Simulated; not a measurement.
## Generalised stacking fault on (110) of BePd (80 atoms): a reference run and its variants

The cell holds 80 atoms: 40 Be and 40 Pd. Its edges and angles: a = 5.626 Å, b = 7.956 Å, c = 20.002 Å, α = 90.0°, β = 83.9°, γ = 90.0°. It derives from BePd (CsCl-type). CsCl-type BePd (a = 2.813 Å), cell with z along [110], 2 x 2 x 5 periods; the third cell vector is tilted by 0.750 of [001] and lengthened by 0 Å, so the cell holds one fault; displaced by a Gaussian of 0.01 Å.

Geometry: as in the input.

Reference run: Kohn-Sham DFT, PBE, PAW (set soft_2), plane waves, cutoff 420 eV, k-mesh 4×3×1, methfessel-paxton smearing of 0.15 eV.

```
r.m.s. force component                           : 0.3073 eV/Å
pressure                                         : 4.203 GPa
spacing of highest filled and lowest empty level : 0.0064 eV
SCF cycles                                       : 9
time                                             : 2.7 min on 4 threads of Intel Xeon Platinum 8259CL at 2.50GHz (Skylake/Cascade Lake), shared host
```

Variants, in no order:
A. cutoff 200 eV
B. functional RPBE
C. support functions low
D. Γ point alone

Q: Order the variants from the smallest to the largest r.m.s. change of the forces.

C, B, A, D.

```tsv
variant	Δ force, r.m.s. (meV/Å)	share of r.m.s. force (%)
C. support functions low	0.625	0.203
B. functional RPBE	6.70	2.18
A. cutoff 200 eV	98.0	31.9
D. Γ point alone	178	58.0
```

The cell is under 6 Å thick along one periodic direction, so every atom has periodic images of itself close by, which move with it.

[Logs are printed without paths, hosts, clocks, repeated set-up lines and the standing remarks that a program may print on its own settings, such as how far it seeks lower states.]

[Hosts, paths, dates, database ids (printed as entryN), source tags and the programs' standing remarks are cut or masked in the printed files.]
